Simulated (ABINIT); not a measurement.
## AgI (P6_3mc): least direct gap against volume

The cell of AgI (P6_3mc) is scaled evenly and the response computed anew at each volume, on one mesh. The atoms keep their fractional positions.

It takes space group P6_3mc (No. 186, hexagonal). Conventional cell: a = 4.590 Å, b = 4.590 Å, c = 7.520 Å, α = 90.00°, β = 90.00°, γ = 120.00°. Around I on site b lie 4 Ag at 2.78 to 2.82 Å. Ag on site b is surrounded by 4 I at 2.78 to 2.82 Å.

Method: ABINIT 10.8.3, PBE, independent particles, k-mesh 9×9×5, Lorentzian half width 0.04 eV.

Launch of the response step: `optic optic.abi`. The series took 1.6 h in all, its band step included, on 4 threads of AMD EPYC (Zen 3), with other jobs on the host.

| V/V₀ | V (Å³, primitive cell) | least direct gap (eV) |
| --- | --- | --- |
| 0.94 | 128.97 | 1.3815 |
| 0.97 | 133.09 | ? |
| 1.00 | 137.21 | 1.3748 |
| 1.03 | 141.32 | 1.3736 |
| 1.06 | 145.44 | 1.3735 |

For small changes the quantity should be close to linear in ln V.

Working, on the rows shown:

| x = ln(V/V₀) | y = least direct gap |
| --- | --- |
| -0.0618754 | 1.3815 |
| 0 | 1.3748 |
| 0.0295588 | 1.3736 |
| 0.0582689 | 1.3735 |

Means: x̄ = 0.0064881, ȳ = 1.3759. Σ(x − x̄)(y − ȳ) = -0.000553, Σ(x − x̄)² = 0.007929. Slope = -0.000553 / 0.007929 = -0.06975; intercept = ȳ − slope · x̄ = 1.3763. The line misses the rows shown by at most 0.0015 eV.

What does the fit predict for the withheld row, and how well does it do?

At x = -0.030459 the line gives y = 1.3784 eV. The run gave 1.3774 eV, so the interpolation is off by 0.001 eV, 13 % of the range in the table. The law describes these rows poorly: it misses even the rows shown by over a tenth of the range.

Between the rows on either side of x = 0 the slope is (1.3736 − 1.3774) / (0.029559 − (-0.030459)) = -0.06331. That is a volume deformation potential of -0.1 eV: the least direct gap on this mesh widens by 1 meV for each per cent of compression. The cell comes from an older database entry, whose edges can be off by a per cent or so. PBE gaps are as a rule too small. Spin-orbit coupling is left out.
